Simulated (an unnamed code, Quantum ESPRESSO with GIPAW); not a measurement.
**Shieldings and field gradients in Rb2ZrF6**

Aim: the magnetic shielding tensor of every site in Rb2ZrF6 and the field gradients at its nuclei.

Method: DFT, PBEsol, plane-wave PAW (pslibrary 1.0.0 recipes), scalar-relativistic, GIPAW; a patched development version of the program, in Quantum ESPRESSO with GIPAW 8.0dev (patched build).

Report form: the programs' logs are mostly left out.

## (1) The structure

Symmetry: P-3m1, No. 164, trigonal system. Conventional cell: a = 6.160 Å, b = 6.160 Å, c = 4.820 Å, α = 90.00°, β = 90.00°, γ = 120.00°. Nearest to Zr lie 6 F at 2.02 Å. Nearest to Rb lie 12 F at 2.92 to 3.19 Å. F has 1 Zr at 2.02 Å and 4 Rb at 2.92 to 3.19 Å nearest. Farther neighbours and most contacts between anions are not listed.

The cell is an entry of the Crystallography Open Database; it need not be the form that is stable at ambient conditions.

This structure had its atoms relaxed beforehand (DFT, PBEsol, plane-wave PAW (pslibrary 1.0.0 recipes), Quantum ESPRESSO with GIPAW), starting from the database entry, since shieldings follow bond lengths closely.

## (2) Self-consistent run

The shielding is a linear response of the occupied states, which this run provides. It is converged far beyond what an energy needs, since the response uses the wavefunctions themselves. No empty states are asked for: the response is solved without them. The mesh has a spacing of 0.44 Å⁻¹ at most. The PAW files were made with ld1.x from the pslibrary 1.0.0 recipes, with GIPAW reconstruction switched on (the recipe of F slightly mended, as the packaged one fails to give a sound file).

Input file scf.in:

```
&control
  calculation = 'scf'
  prefix = 'x'
  outdir = './tmp/'
  pseudo_dir = './'
/
&system
  ibrav = 0
  nat = 9
  ntyp = 3
  ecutwfc = 55
  ecutrho = 330
  nbnd = 36
/
&electrons
  conv_thr = 1.0d-10
  mixing_beta = 0.7
  electron_maxstep = 100
/
ATOMIC_SPECIES
  Zr 91.224 Zr.pbesol-spn-kjpaw_psl.1.0.0-gipaw.UPF
  Rb 85.468 Rb.pbesol-spn-kjpaw_psl.1.0.0-gipaw.UPF
  F 18.998 F.pbesol-n-kjpaw_psl.1.0.0-gipaw.UPF
CELL_PARAMETERS angstrom
  6.16000000 0.00000000 0.00000000
  -3.08000000 5.33471649 0.00000000
  0.00000000 0.00000000 4.82000000
ATOMIC_POSITIONS crystal
  Zr 0.00000000 -0.00000000 0.00000000
  Rb 0.66666667 0.33333333 0.30653524
  Rb 0.33333333 0.66666667 0.69346476
  F 0.84194435 0.68388869 0.77114222
  F 0.31611131 0.15805565 0.77114222
  F 0.84194435 0.15805565 0.77114222
  F 0.68388869 0.84194435 0.22885778
  F 0.15805565 0.31611131 0.22885778
  F 0.15805565 0.84194435 0.22885778
K_POINTS automatic
  3 3 3 0 0 0
```

Run with:

```bash
$ mpirun -np 4 pw.x -nk 4 -in scf.in > scf.out
```

It converged in 11 cycles to an estimated accuracy of 5e-11 Ry, on 7 irreducible k-points.

## (3) Shieldings

A uniform field breaks periodicity, so gipaw.x applies it as a wave of small q and takes the limit. It solves for the first-order states, builds the induced current and gets the field at each nucleus by Biot–Savart; the PAW spheres add what the smooth waves miss near the nuclei. pawproj makes the reconstruction use the PAW data sets' own projectors.

Input file nmr.in:

```
&inputgipaw
  job = 'nmr'
  prefix = 'x'
  tmp_dir = './tmp/'
  restart_mode = 'from_scratch'
  verbosity = 'low'
  q_gipaw = 0.01
  spline_ps = .true.
  conv_threshold = 1.0d-11
  use_nmr_macroscopic_shape = .false.
  pawproj(1) = .true.
  pawproj(2) = .true.
  pawproj(3) = .true.
/
```

Run with:

```bash
$ mpirun -np 4 gipaw.x -in nmr.in > nmr.out
```

The f-sum rule is met to 0.017 of 70.4 (0.02 %). Converged shieldings require that this miss be small, but a small miss does not prove them. gipaw.x warns that with these symmetry operations the susceptibility and the shape term are unreliable; the other terms are not touched.

From the symmetric part of each tensor, with principal values σ11 ≤ σ22 ≤ σ33: σ_iso is their mean, the span is σ33 − σ11 and the skew 3(σ_iso − σ22)/span. (gipaw.x prints an anisotropy in another convention.)

```tsv
site	atom no.	atoms in cell	σ_iso (ppm)	span (ppm)	skew
Zr	1	1	1749	88	-1.00
Rb	2	2	3205	4	-1.00
F	4	6	109.7	323.5	0.95
```

The macroscopic shape term is switched off. For a spherical sample the valence susceptibility of this run would add about 6 ppm to every site, a rough estimate, since the susceptibility converges slowly and lacks part of the PAW terms, above all in hexagonal and trigonal cells. Differences within the crystal don't depend on it, but shieldings of different compounds can't be compared to better than a few ppm without it.

An axis of order three or more runs through Zr and Rb, so two principal values coincide and the skew is ±1. In this run the largest span is that of F (site symmetry m), with principal values -0.9, 7.3 and 322.6 ppm. On F the most shielded direction lies along its short bond to Zr: a field along the bond can't mix the bonding orbital with those across it, so the paramagnetic term is smallest there.

How the isotropic values are made up (ppm). The core part is that of the free atom's core; bare is the current of the smooth valence states; the last two are what the PAW spheres add to the diamagnetic and the paramagnetic current:

```tsv
site	core	bare	reconstruction, dia	reconstruction, para
Zr	3666.7	-17.1	-27.6	-1872.7
Rb	3326.8	113.7	-16.0	-219.1
F	305.8	55.4	43.0	-294.6
```

## (4) Electric field gradients

91Zr and 87Rb have a quadrupole moment, which couples to the field gradient and broadens the lines. The gradient is a property of the ground-state density and needs no response; it is taken from a second code that counts the whole PAW charge. C_Q = eQV_zz/h, with Q = -0.176 barn for 91Zr, 0.1335 barn for 87Rb.

This step: DFT, PBEsol, plane-wave PAW, default files (PAW set soft_2), scalar-relativistic, field gradients (unnamed code), on the same atoms.

Input file input.yaml:

```yaml
crystal:
  lattice:
    - [6.16, 0.0, 0.0]
    - [-3.08, 5.3347164873, 0.0]
    - [0.0, 0.0, 4.82]
  atoms:
    - { symbol: Zr, position: [0.0, 0.0, 0.0] }
    - { symbol: Rb, position: [0.66666667, 0.33333333, 0.3065352358] }
    - { symbol: Rb, position: [0.33333333, 0.66666667, 0.6934647642] }
    - { symbol: F, position: [0.8419443461, 0.6838886922, 0.7711422234] }
    - { symbol: F, position: [0.3161113078, 0.1580556539, 0.7711422234] }
    - { symbol: F, position: [0.8419443461, 0.1580556539, 0.7711422234] }
    - { symbol: F, position: [0.6838886922, 0.8419443461, 0.2288577766] }
    - { symbol: F, position: [0.1580556539, 0.3161113078, 0.2288577766] }
    - { symbol: F, position: [0.1580556539, 0.8419443461, 0.2288577766] }
kpoints:
  mp_grid: { grid: [3, 3, 4] }
scf:
  occupations: { method: fixed }
hamiltonian:
  xc: pbesol
  pseudopotentials: { kind: paw, frozen_core: stored }
output:
  forces: false
  stress: false
  efg: { quadrupole_moments_barn: { Zr: -0.176, Rb: 0.1335 } }
```

Run with:

```bash
$ dft run input.yaml --threads 4 --pin off --max-ram 8192MiB --backend cpu --events-out ev --progress --plain --runs-dir out
```

It took 1.5 s on 4 threads; peak memory 0.49 GiB; 3.8 s of CPU time.

Among nuclei of half-integer spin the second-order effect is largest for 91Zr on Zr (spin 5/2, C_Q -18.94 MHz): at 9.4 T it moves the centre of gravity of the MAS line by -1542 ppm from δ_iso, and by a quarter of that at twice the field, by δ_Q = −(3/40)(C_Q/ν0)²(1 + η²/3)[I(I+1) − 3/4]/[I²(2I−1)²] × 10⁶ ppm with ν0 = 37.4 MHz. A line so broad is out of reach of MAS and is recorded static.

## (5) Sites, surroundings and shifts

A shielding is counted from the bare nucleus and a shift from a reference compound, with the opposite sign. A fitted line does better than one reference, as its slope takes up part of the functional's error.

Reference lines, from the same functional and files: 19F: δ = (90.6 − σ) / 1.258, zero at CFCl3, fitted to 14 measured values, from BaF2, BaLiF3, CdF2, InF3, K3YF6, KF, LiF, MgF2 and NaF and others, with a scatter of 7.1 ppm r.m.s. (CaF2, LaF3 and ScF3 fall off this line, as semilocal functionals put their cations' empty d or f shells too low, and are left out), on σ without the shape term. Kinds of site that fitted badly were split off after the misses were seen, so the scatter is that of the points kept.

Covalently bonded atoms count as neighbours within 1.18 times the sum of their radii. Otherwise a cation's neighbours lie within 1.2 times its shortest bond (1.3 for large cations, each anion's radius taken off where they differ), and an anion's are the cations that count it.

```tsv
site	atom no.	atoms in cell	surroundings	bonds (Å)	δ_iso (ppm)	C_Q (MHz)	η_Q
Zr	1	1	ZrF6	2.015	-	-18.94	0.00
Rb	2	2	RbF12	2.92 to 3.19	-	-4.04	0.00
F	4	6	bound to ZrRb4	2.02 to 3.19	-15.2	-	-
```

Simulated spectrum: 19F MAS at 40 kHz, 11.7 T (468.9 MHz), lines broadened by 2 ppm; rigid lattice, with dipolar and J couplings left out. Its lines over 1.5 % of the strongest:

```tsv
δ (ppm)	area
155.4	0.03
70.1	0.41
-15.2	1.00
-100.5	0.22
-185.8	0.11
```

Spinning sidebands lie 85.3 ppm apart.

Simulated spectrum: 91Zr static powder, 14.1 T (56.0 MHz), central transition to second order, lines broadened by 70 ppm; the axis counts ppm from the isotropic position of Zr, as −Δσ; rigid lattice, with dipolar and J couplings and satellite transitions left out.

offset (ppm), intensity and a bar:
```
     1679       0.00 
     1543       0.00 
     1408       0.01 
     1272       0.42 #############
     1230       0.71 #####################
     1147       0.41 ############
     1012       0.27 ########
      876       0.22 #######
      751       0.19 ######
      616       0.17 #####
      480       0.16 #####
      355       0.15 #####
      220       0.15 ####
       84       0.15 ####
      -51       0.18 #####
     -177       0.18 #####
     -312       0.18 #####
     -447       0.18 #####
     -573       0.18 #####
     -708       0.18 #####
     -844       0.19 ######
     -969       0.19 ######
    -1104       0.20 ######
    -1240       0.21 ######
    -1375       0.22 ######
    -1500       0.23 #######
    -1636       0.25 #######
    -1771       0.28 ########
    -1896       0.32 #########
    -2032       0.39 ############
    -2167       0.61 ##################
    -2240       1.00 ##############################
    -2292       0.43 #############
    -2428       0.01 
    -2563       0.00 
    -2688       0.00
```

Most prominent maxima (ppm: height): 1230: 0.71, -2240: 1.00.

## (6) Result

Each row names what was changed: another mesh tests the sampling of the zone; another functional shows how far the paramagnetic term hangs on the exchange-correlation form.

Changes of σ_iso (ppm) against the run above (PBEsol, cutoffs 55 and 330 Ry, mesh 3×3×3).

```tsv
run	f-sum miss	Zr	Rb	F
mesh 4×4×4	0.016	+0.3	+0.6	+0.2
Wu-Cohen	0.017	+4.3	+6.2	+0.8
```

The largest move is +6.2 ppm, on Rb, from Wu-Cohen.

## (7) What came out

```
19F shift                         : -15.2 ppm
91Zr shielding without shape term : 1749 ppm
91Zr size of C_Q                  : 18.94 MHz
87Rb shielding without shape term : 3205 ppm
87Rb size of C_Q                  : 4.04 MHz
```

What this shows: 19F has one site (bound to ZrRb4), with isotropic shift -15.2 ppm. Going to mesh 4×4×4 changes no isotropic shielding by more than 0.61 ppm, so the main run is converged in that respect. A higher cutoff was not carried through on these files. The largest change with the functional is 6.2 ppm in absolute shielding; part of that drops out once each functional has its own reference line. The scalar-relativistic files are used with non-relativistic response operators, which weighs most on the heavy atoms' own shieldings. This build of gipaw.x prints that it is not audited and that its numbers are no references by themselves. It also reports spline_ps as false although the input sets it; why was not traced. The field gradients use PAW files made for PBE. Without spin-orbit coupling, gradients at and beside the heavy atoms are unsure.

[Logs are printed without paths, hosts, clocks, repeated set-up lines and the standing remarks that a program may print on its own settings, such as how far it seeks lower states.]

[Hosts, paths, dates, database ids (printed as entryN), source tags and the programs' standing remarks are cut or masked in the printed files.]

[Where no reference line passes its bar on scatter, no shift is given, so a measured shift of this compound may stand uncompared.]
